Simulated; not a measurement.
**V_Cs in CsGeCl3 (R3m), charge −1**

Wanted: the geometry of V_Cs at charge −1 in CsGeCl3 (R3m), and the states that it brings. We take a cell of 40 host atoms with 1 Cs taken out.

Program: an electronic-structure code. Level of theory: plane-wave PAW DFT, PBEsol; relaxation and single points of a defect supercell at fixed charge in a uniform background. Results are calculated unless marked as measured.

### 1. Set-up

The cell holds 39 atoms: 8 Ge, 24 Cl and 7 Cs. Cell: a = 10.572 Å, b = 10.572 Å, c = 10.572 Å, α = 89.7°, β = 89.7°, γ = 89.7°. It derives from CsGeCl3 (space group R3m). Nearest the centre at fractional (0.498, 0.498, 0.498): Cl9 at 3.73 Å, Cl8 at 3.73 Å, Cl22 at 3.73 Å, Cl12 at 3.73 Å, Cl23 at 3.73 Å, Cl14 at 3.73 Å, Cl32 at 3.73 Å, Cl19 at 3.73 Å. The cell carries charge −1.

As a file:

```xyz
39
Lattice="7.4566 4.3051 6.1350 -7.4566 4.3051 6.1350 0.0000 -8.6102 6.1350" Properties=species:S:1:pos:R:3 pbc="T T T"
Ge    0.0000    0.0000    4.6722
Cl    0.0000   -2.0391    5.9905
Cl   -1.7659    1.0195    5.9905
Cl    1.7659    1.0195    5.9905
Cs    0.0000   -4.3051   12.2275
Ge    0.0000   -4.3051    7.7397
Cl    0.0000   -6.3442    9.0580
Cl   -1.7659   -3.2856    9.0580
Cl    1.7659   -3.2856    9.0580
Cs   -3.7283    2.1525   12.2275
Ge   -3.7283    2.1525    7.7397
Cl   -3.7283    0.1135    9.0580
Cl   -5.4942    3.1721    9.0580
Cl   -1.9624    3.1721    9.0580
Cs   -3.7283   -2.1525   15.2950
Ge   -3.7283   -2.1525   10.8071
Cl   -3.7283   -4.1916   12.1254
Cl   -5.4942   -1.1330   12.1254
Cl   -1.9624   -1.1330   12.1254
Cs    3.7283    2.1525   12.2275
Ge    3.7283    2.1525    7.7397
Cl    3.7283    0.1135    9.0580
Cl    1.9624    3.1721    9.0580
Cl    5.4942    3.1721    9.0580
Cs    3.7283   -2.1525   15.2950
Ge    3.7283   -2.1525   10.8071
Cl    3.7283   -4.1916   12.1254
Cl    1.9624   -1.1330   12.1254
Cl    5.4942   -1.1330   12.1254
Cs    0.0000    4.3051   15.2950
Ge    0.0000    4.3051   10.8071
Cl    0.0000    2.2660   12.1254
Cl   -1.7659    5.3246   12.1254
Cl    1.7659    5.3246   12.1254
Cs    0.0000    0.0000   18.3625
Ge    0.0000    0.0000   13.8746
Cl    0.0000   -2.0391   15.1929
Cl   -1.7659    1.0195   15.1929
Cl    1.7659    1.0195   15.1929
```

The host's dielectric constants go in as inputs: (5.05, 5.05, 4.92) for the electrons alone, (20.45, 20.45, 16.14) with the ions, computed on the host (DFPT, PBEsol).

The cell's shortest repeat is 10.6 Å.

### 2. Relaxation, PBEsol

Each atom starts 0.05 Å or so off its site in a random direction: a symmetric start keeps its symmetry, and would miss off-centre moves and Jahn–Teller distortions. Forces are taken at one point at (¼, ¼, ¼). The cell holds 1 electron more than the neutral one, with a uniform background that keeps it neutral on the whole.

The input, qm1.relax/input.yaml:

```yaml
crystal:
  lattice:
    - [3.72831768, 2.15254522, 3.06748203]
    - [-3.72831768, 2.15254522, 3.06748203]
    - [0.0, -4.30509043, 3.06748203]
  atoms:
    - { symbol: Cs, position: [0.99539205, 0.99539205, 0.99539205] }
    - { symbol: Ge, position: [0.50771041, 0.50771041, 0.50771041] }
    - { symbol: Cl, position: [0.4930849, 0.4930849, 0.96672776] }
    - { symbol: Cl, position: [0.4930849, 0.96672776, 0.4930849] }
    - { symbol: Cl, position: [0.96672776, 0.4930849, 0.4930849] }
  supercell: [2, 2, 2]
  defects: [{ vacancy: 0 }]
total_charge: -1
basis:
  ecutwfc: 420
  xc_grid: 2
hamiltonian:
  xc: pbesol
kpoints:
  mp_grid: { grid: [1, 1, 1], shift: [0.25, 0.25, 0.25] }
scf:
  occupations: { method: fixed }
  max_iter: 60
output:
  forces: true
  charged_corrections:
    epsilon: [5.05, 5.05, 4.92]
    static_epsilon: [20.45, 20.45, 16.14]
relax:
  f_tol: 0.02
  max_steps: 80
  random_displacement: { amplitude: 0.05, seed: 3120 }
checkpoint:
  write: "../qm1.relax.run"
  compress: false
  write_wavefunctions: true
  write_every: 100000
```

Run with:

```sh
$ dft run input.yaml --threads 4 --pin off --max-ram 6594MiB --backend cpu --events-out ev --progress --plain --runs-dir out
```

Numbers of over 12 decimals in the logs are rounded to 6 here.

What it wrote:

```text
[... repeated set-up lines and file paths are left out, and long positions are rounded to six places ...]
Engine: dft, aarch64-unknown-linux-gnu
Pseudopotentials: kind: paw
Pseudopotential: Ge, paw, valence charge 14, recommended cutoff 420 eV (normal), Ge.paw
Pseudopotential: Cl, paw, valence charge 7, recommended cutoff 420 eV (normal), Cl.paw
Pseudopotential: Cs, paw, valence charge 9, recommended cutoff 420 eV (normal), Cs.paw
Functional definition: PBEsol
  exchange = pbesol_x
  correlation = pbesol_c
Crystal: 39 atoms, lattice volume = 1181.649 Å³
Basis set: ecut = 420 eV, 23073 PW (Γ), exchange–correlation on 144×144×144 points (8 copies of the dense FFT grid, shifted against one another)
Bands: 211, of which v1, the nominal top of the filled ones, is band 172 counted from 1 (171 counted from 0)
Symmetry: 1 space group operations
k-points: 1
Non-local potential: Ge, projectors of the file, l = 0: 2, l = 1: 2, l = 2: 3, l = 3: 1
Non-local potential: Cl, projectors of the file, l = 0: 2, l = 1: 2, l = 2: 2
Non-local potential: Cs, projectors of the file, l = 0: 3, l = 1: 2, l = 2: 2, l = 3: 2
PAW form: soft (Blöchl's): semilocal exchange-correlation on the pseudo side does not see the compensation charge
PAW frozen core: Ge, regenerated for the run's functional, and the local potential with it (the file was generated under x = pbe(κ = 0.804, μ = 0.219515), c = pbe(β = 0.066725))
PAW frozen core: Cl, regenerated for the run's functional, and the local potential with it (the file was generated under x = pbe(κ = 0.804, μ = 0.219515), c = pbe(β = 0.066725))
PAW frozen core: Cs, regenerated for the run's functional, and the local potential with it (the file was generated under x = pbe(κ = 0.804, μ = 0.219515), c = pbe(β = 0.066725))
PAW one-centre angular grid: Ge, 590 points (default); XC on 64 Gauss nodes
PAW one-centre angular grid: Cl, 110 points (default); XC on 64 Gauss nodes
PAW one-centre angular grid: Cs, 194 points (default); XC on 64 Gauss nodes
Initial density: superposition of atomic densities (neutral atoms scaled as one to the charged cell's electrons: chi_scale 0, normalization atom), corrected by the library's trained network
Initial wavefunctions: pseudopotential atomic-orbital guess
Functional: x = pbesol(κ = 0.804, μ = 0.123457), c = pbesol(β = 0.046)
SCF iter   1: F=—  HF=-98634.787564 eV  |F-HF|=—  |Δ(HF+E_count)|=         —  Δρ=6.49e-3  dr2=4.94e-1  ethr=1.77e-3  ⟨swp⟩=5.0  Hψ=724  notcnv=0  defer=37
preconditioner: auto → Resta (q_TF=auto, 2.221 Å⁻¹)  ε∞=3.4  [insulator: Δε(μ)=2.817 eV  Ē_g=10.962 eV  n_scr=214 (ndim 8)  ℏωp=17.1 eV  f_vac=0.071  ε∞_Penn≈3.4]
SCF iter   2: F=—  HF=-98634.570327 eV  |F-HF|=—  |Δ(HF+E_count)|=   2.17e-1  Δρ=2.44e-3  dr2=7.62e-2  ethr=1.44e-4  ⟨swp⟩=2.0  Hψ=404  notcnv=0  defer=37
SCF iter   3: F=—  HF=-98634.547625 eV  |F-HF|=—  |Δ(HF+E_count)|=   2.27e-2  Δρ=7.28e-4  dr2=7.44e-3  ethr=2.22e-5  ⟨swp⟩=3.0  Hψ=355  notcnv=0  defer=37
SCF iter   4: F=—  HF=-98634.549003 eV  |F-HF|=—  |Δ(HF+E_count)|=   1.38e-3  Δρ=2.05e-4  dr2=6.62e-4  ethr=2.16e-6  ⟨swp⟩=2.0  Hψ=355  notcnv=0  defer=37
SCF iter   5: F=—  HF=-98634.549697 eV  |F-HF|=—  |Δ(HF+E_count)|=   6.94e-4  Δρ=7.03e-5  dr2=1.01e-4  ethr=1.92e-7  ⟨swp⟩=2.0  Hψ=353  notcnv=0  defer=37
SCF iter   6: F=—  HF=-98634.549811 eV  |F-HF|=—  |Δ(HF+E_count)|=   1.14e-4  Δρ=1.79e-5  dr2=9.97e-6  ethr=2.93e-8  ⟨swp⟩=2.0  Hψ=353  notcnv=0  defer=37
SCF iter   7: F=-98634.549791 eV  HF=-98634.549794 eV  |F-HF|=3.33e-6  |Δ(HF+E_count)|=   1.75e-5  Δρ=7.95e-6  dr2=1.81e-6  ethr=2.90e-9  ⟨swp⟩=4.0  Hψ=620  notcnv=0
SCF 1 converged in 7 iterations: F = -98634.549791 eV  dr2 = 1.81e-6
  greatest PAW one-centre occupation: 0.999 electrons in one spin orbital (limit 2), on the Ge atom at site 25 (counted from 0), in its partial waves of l = 2
relax step   1: F+E_penalty+E_count = -98634.54979062 eV  Δ(F+E_penalty+E_count) = +0.000e0 eV  max|allowed force component| = 5.526e-1 eV/Å  Δτ_max = 0.0000 Å  (7 SCF iters, dr2 threshold 1.00e-5 eV, accepted)
[... the SCF cycles and remarks between the steps are left out from here to the last step ...]
relax step   2: F+E_penalty+E_count = -98634.74043450 eV  Δ(F+E_penalty+E_count) = -1.906e-1 eV  max|allowed force component| = 1.699e-1 eV/Å  Δτ_max = 0.1249 Å  (6 SCF iters, dr2 threshold 1.91e-5 eV, accepted)
relax step   3: F+E_penalty+E_count = -98634.78819761 eV  Δ(F+E_penalty+E_count) = -4.776e-2 eV  max|allowed force component| = 2.982e-2 eV/Å  Δτ_max = 0.0680 Å  (6 SCF iters, dr2 threshold 1.81e-6 eV, accepted)
SCF iter   1: F=—  HF=-98634.789407 eV  |F-HF|=—  |Δ(HF+E_count)|=         —  Δρ=4.18e-4  dr2=3.07e-3  ethr=6.78e-6  ⟨swp⟩=5.0  Hψ=424  notcnv=0  defer=37
SCF iter   2: F=—  HF=-98634.788636 eV  |F-HF|=—  |Δ(HF+E_count)|=   7.71e-4  Δρ=1.88e-4  dr2=5.42e-4  ethr=8.93e-7  ⟨swp⟩=3.0  Hψ=425  notcnv=0  defer=37
SCF iter   3: F=—  HF=-98634.788491 eV  |F-HF|=—  |Δ(HF+E_count)|=   1.45e-4  Δρ=3.84e-5  dr2=2.72e-5  ethr=1.57e-7  ⟨swp⟩=2.0  Hψ=343  notcnv=0  defer=33
SCF iter   4: F=—  HF=-98634.789128 eV  |F-HF|=—  |Δ(HF+E_count)|=   6.38e-4  Δρ=1.12e-5  dr2=2.63e-6  ethr=7.91e-9  ⟨swp⟩=2.0  Hψ=344  notcnv=0  defer=30
SCF iter   5: F=—  HF=-98634.789129 eV  |F-HF|=—  |Δ(HF+E_count)|=   5.07e-7  Δρ=4.05e-6  dr2=2.49e-7  ethr=7.63e-10  ⟨swp⟩=2.0  Hψ=349  notcnv=0  defer=30
SCF iter   6: F=-98634.789129 eV  HF=-98634.789129 eV  |F-HF|=2.81e-8  |Δ(HF+E_count)|=   1.56e-7  Δρ=1.60e-6  dr2=3.10e-8  ethr=2.91e-11  ⟨swp⟩=4.0  Hψ=723  notcnv=0
SCF 4 converged in 6 iterations: F = -98634.789129 eV  dr2 = 3.10e-8
relax step   4: F+E_penalty+E_count = -98634.78912909 eV  Δ(F+E_penalty+E_count) = -9.315e-4 eV  max|allowed force component| = 3.911e-3 eV/Å  Δτ_max = 0.0137 Å  (6 SCF iters, accepted)
NSCF: frozen V_eff on 1 k-points
the band table was solved once a step of the walk had ended and its energy, with any forces and stress, was formed, with the checks that follow a solve (1036 applications of the Hamiltonian). They found nothing against the state; [...]
SCF converged after 6 iterations
Free energy (F): -98634.789129 eV
Harris-Foulkes:  -98634.789129 eV  (|F-HF|=2.81e-8)
Internal energy: -98634.789129 eV  (E = F + TS)
E sigma→0 (E₀):  -98634.789129 eV
Fermi energy:    3.519451 eV
--- Per-component energies (eV) ---
  E_band       = -2502.667988
  E_kinetic    = 5734.470002
  E_local      = -32918.268469  (includes V_loc(G=0)·N_el)
  E_nonlocal   = 4231.076664
  E_hartree    = 13631.053160
  E_xc         = -4357.398851
  E_vxc        = -4318.213537  (∫ρ·V_xc dr)
  E_paw        = -66066.359212  (= ΣΔE_a)
  E_vpaw       = -2493.848824  (= ΣTr[D̂ρ^β])
  E_aug_tail   = 0.004689  (compensation charges beyond the density's cutoff)
  E_ewald      = -18899.602092
  E_core_change = 10.234981  (= ΣΔE_core)
  E_smearing   = -0.000000  (= −TS)
  E_closure    = -0.000000  (closes the sum)
  E_deformation_potential = -10.322776  (in the stress; not in F)
  Σ components = -98634.789129   (vs F -98634.789129, Δ=0.00e0)
--- Forces (eV/Å), atoms counted from 1 ---
  atom   1  Ge     0.00095674    -0.00021151    -0.00391104
  atom   2  Cl    -0.00066596    -0.00041811    -0.00061327
  atom   3  Cl     0.00039728     0.00013308    -0.00047916
  atom   4  Cl    -0.00056696    -0.00069460    -0.00012651
  atom   5  Cs     0.00027230    -0.00067954    -0.00043886
  atom   6  Ge     0.00125646    -0.00071642     0.00057126
  atom   7  Cl     0.00057866     0.00096513     0.00078858
  atom   8  Cl     0.00065161    -0.00098828    -0.00029084
  atom   9  Cl     0.00035389     0.00097274    -0.00137744
  atom  10  Cs    -0.00170983     0.00076565    -0.00073712
  atom  11  Ge    -0.00021929     0.00133883    -0.00004789
  atom  12  Cl    -0.00034771     0.00023494     0.00000429
  atom  13  Cl    -0.00021104     0.00029561     0.00012345
  atom  14  Cl    -0.00023123    -0.00025883    -0.00079599
  atom  15  Cs     0.00000786    -0.00056009     0.00159146
  atom  16  Ge     0.00070884    -0.00039691    -0.00111346
  atom  17  Cl     0.00036618    -0.00105082    -0.00017646
  atom  18  Cl    -0.00108020    -0.00033291     0.00014576
  atom  19  Cl    -0.00119271    -0.00046845    -0.00135087
  atom  20  Cs     0.00162924    -0.00029013    -0.00029122
  atom  21  Ge     0.00151060     0.00093020     0.00165362
  atom  22  Cl    -0.00016859     0.00137228    -0.00098009
  atom  23  Cl     0.00096543    -0.00027441    -0.00058515
  atom  24  Cl     0.00006451    -0.00026713    -0.00059262
  atom  25  Cs    -0.00004485     0.00040031     0.00039084
  atom  26  Ge    -0.00216938    -0.00013066    -0.00017765
  atom  27  Cl    -0.00110428    -0.00108114    -0.00009658
  atom  28  Cl     0.00066435    -0.00110441    -0.00146638
  atom  29  Cl    -0.00109230    -0.00003070     0.00084279
  atom  30  Cs     0.00034554     0.00052476     0.00213278
  atom  31  Ge     0.00005340     0.00003123     0.00096637
  atom  32  Cl     0.00057658     0.00159518    -0.00100740
  atom  33  Cl    -0.00099517     0.00003258     0.00070496
  atom  34  Cl     0.00075107     0.00055709     0.00021173
  atom  35  Cs     0.00019717    -0.00040982     0.00284801
  atom  36  Ge    -0.00020340     0.00008495    -0.00209478
  atom  37  Cl    -0.00053162    -0.00086357     0.00227205
  atom  38  Cl    -0.00107943     0.00051753     0.00163184
  atom  39  Cl     0.00132174     0.00048098     0.00187349
  max |Σ_I F_I| component: 1.55e-5 eV/Å
--- Charged-cell corrections in eV (Makov–Payne, q = -1.000 e, ε = [20.450, 20.450, 16.140]) ---
  F (periodic)     = -98634.789129  (uncorrected; the corrections below are reported, never added to it)
  E_corr1          = +0.102366  (monopole, q²α_M/2ε̄L, of the cell on which ε is isotropic)
  F Makov-Payne    = -98634.686763  (F + E_corr1; no measured alignment; for a localised charge, not one spread in a band: unchecked)
  no potential alignment in this run, which stands beside a crystal: run the host's input off dft write-host-input, and read the two finished runs by dft place-levels (neither reads a slab, a wire or a sheet, whose cell leaves a vacuum)
--- Band table (eV) ---
  k-point 0: bands = ["-20.6561", "-20.6561", "-20.6308", "-20.6308", [... 203 left out ...] "9.6418", "9.6503", "9.7559", "9.7573"]
--- Relaxed structure (4 steps of the walk, 4 accepted, 0 SCFs on fresh bases) ---
  F+E_penalty+E_count = -98634.78912909 eV   max|allowed force component| = 3.911e-3 eV/Å
  atoms:
    - { symbol: Ge, position: [0.254859, 0.254552, 0.253381] }
    - { symbol: Cl, position: [0.242779, 0.242104, 0.482191] }
    - { symbol: Cl, position: [0.242474, 0.483405, 0.240893] }
    - { symbol: Cl, position: [0.483728, 0.241956, 0.240535] }
    - { symbol: Cs, position: [0.498115, 0.497768, 0.999741] }
    - { symbol: Ge, position: [0.255773, 0.255511, 0.752977] }
    - { symbol: Cl, position: [0.242097, 0.242202, 0.983012] }
    - { symbol: Cl, position: [0.242715, 0.483729, 0.754602] }
    - { symbol: Cl, position: [0.484030, 0.242943, 0.755154] }
    - { symbol: Cs, position: [0.498202, 1.000822, 0.496688] }
    - { symbol: Ge, position: [0.255694, 0.754124, 0.254300] }
    - { symbol: Cl, position: [0.242931, 0.755648, 0.482499] }
    - { symbol: Cl, position: [0.242434, 0.984184, 0.241168] }
    - { symbol: Cl, position: [0.483933, 0.755846, 0.241448] }
    - { symbol: Cs, position: [0.496163, 0.998463, 0.997226] }
    - { symbol: Ge, position: [0.256356, 0.753416, 0.752193] }
    - { symbol: Cl, position: [0.243122, 0.746956, 0.982545] }
    - { symbol: Cl, position: [0.243476, 0.983771, 0.745479] }
    - { symbol: Cl, position: [0.484085, 0.754877, 0.754006] }
    - { symbol: Cs, position: [1.001168, 0.497810, 0.496506] }
    - { symbol: Ge, position: [0.754343, 0.255342, 0.254272] }
    - { symbol: Cl, position: [0.755719, 0.242392, 0.482517] }
    - { symbol: Cl, position: [0.755842, 0.483581, 0.241529] }
    - { symbol: Cl, position: [0.984488, 0.242366, 0.241434] }
    - { symbol: Cs, position: [0.998867, 0.495850, 0.997513] }
    - { symbol: Ge, position: [0.753896, 0.255791, 0.752159] }
    - { symbol: Cl, position: [0.747681, 0.242709, 0.982537] }
    - { symbol: Cl, position: [0.755977, 0.483533, 0.753837] }
    - { symbol: Cl, position: [0.984193, 0.242296, 0.745160] }
    - { symbol: Cs, position: [0.998751, 0.998417, 0.494592] }
    - { symbol: Ge, position: [0.753576, 0.753266, 0.254761] }
    - { symbol: Cl, position: [0.755274, 0.755159, 0.482507] }
    - { symbol: Cl, position: [0.747163, 0.983616, 0.241433] }
    - { symbol: Cl, position: [0.983965, 0.746629, 0.241699] }
    - { symbol: Cs, position: [0.996598, 0.996219, 0.995042] }
    - { symbol: Ge, position: [0.753023, 0.752510, 0.751467] }
    - { symbol: Cl, position: [0.746953, 0.746281, 0.982022] }
    - { symbol: Cl, position: [0.746728, 0.983067, 0.745506] }
    - { symbol: Cl, position: [0.983568, 0.746760, 0.745335] }
```

Elapsed: 34 s, on 4 threads of Arm Neoverse V2, shared host; peak memory 1.6 GiB.

Relaxation path:

```tsv
step	energy less that of the first step (eV)	largest force component (eV/Å)
1	0.0000	0.5526
2	-0.1906	0.1699
3	-0.2384	0.0298
4	-0.2393	0.0039
```

The atoms that moved most (Å, from the sites as typed, ahead of the random displacement, the mean shift of all atoms taken out):

```tsv
atom	dx	dy	dz	length
Cl28	0.066	-0.033	0.104	0.127
Cl32	-0.002	0.071	0.101	0.124
Cl19	-0.060	-0.037	0.101	0.123
Cl9	0.029	-0.098	0.035	0.108
Cl8	-0.034	-0.096	0.028	0.105
Cl14	-0.068	0.075	0.029	0.105
Cl12	-0.098	0.020	0.028	0.104
Cl22	0.097	0.018	0.026	0.101
```

Final coordinates:

```xyz
39
Lattice="7.4566 4.3051 6.1350 -7.4566 4.3051 6.1350 0.0000 -8.6102 6.1350" Properties=species:S:1:pos:R:3 pbc="T T T"
Ge    0.0023    0.0114    4.6797
Cl    0.0050   -2.0643    5.9330
Cl   -1.7965    1.0508    5.9311
Cl    1.8028    1.0531    5.9277
Cs    0.0026   -4.3206   12.2431
Ge    0.0020   -4.2821    7.7562
Cl   -0.0008   -6.3790    9.0019
Cl   -1.7972   -3.3698    9.0862
Cl    1.7977   -3.3723    9.0928
Cs   -3.7479    2.1769   12.2436
Ge   -3.7166    2.1578    7.7553
Cl   -3.8231    0.1446    9.0864
Cl   -5.5310    3.2042    9.0048
Cl   -2.0276    3.2585    9.0873
Cs   -3.7455   -2.1518   15.2874
Ge   -3.7064   -2.1294   10.8096
Cl   -3.7569   -4.1975   12.1020
Cl   -5.5201   -1.1353   12.1026
Cl   -2.0192   -1.1583   12.2268
Cs    3.7534    2.1782   12.2422
Ge    3.7209    2.1575    7.7543
Cl    3.8277    0.1424    9.0836
Cl    2.0301    3.2562    9.0856
Cl    5.5337    3.2029    9.0079
Cs    3.7508   -2.1539   15.2897
Ge    3.7142   -2.1294   10.8089
Cl    3.7654   -4.1961   12.1038
Cl    2.0315   -1.1545   12.2291
Cl    5.5321   -1.1358   12.0960
Cs    0.0025    4.3395   15.2869
Ge    0.0023    4.2936   10.8074
Cl    0.0009    2.3481   12.2266
Cl   -1.7631    5.3724   12.0994
Cl    1.7697    5.3693   12.0999
Cs    0.0028    0.0118   18.3304
Ge    0.0038    0.0112   13.8466
Cl    0.0050   -2.0269   15.1856
Cl   -1.7623    1.0280   15.1859
Cl    1.7658    1.0318   15.1881
```

The largest force component ends at 0.0039 eV/Å, within the tolerance of 0.02 eV/Å. The energy fell by 0.24 eV, counted from the randomly displaced start.

Neighbours of the ideal centre at the end:

```tsv
atom	distance (Å)
Cl8	3.820
Cl9	3.822
Cl12	3.827
Cl2	3.831
Cl22	3.831
Cl23	3.838
Cl14	3.838
Cl3	3.842
Cl4	3.848
Cl19	3.850
Cl28	3.857
Cl32	3.862
```

[end of part 1 of 2]

[Logs are printed without paths, hosts, clocks, repeated set-up lines and the standing remarks that a program may print on its own settings, such as how far it seeks lower states.]

[Hosts, paths, dates, database ids (printed as entryN), source tags and the programs' standing remarks are cut or masked in the printed files.]

[A defect's name tells the site on which it was built; relaxed atoms can leave that site.]

[For some hosts the program warned that the k-mesh of the response run may be too coarse for force constants and the static dielectric constant; such warnings are not shown here.]
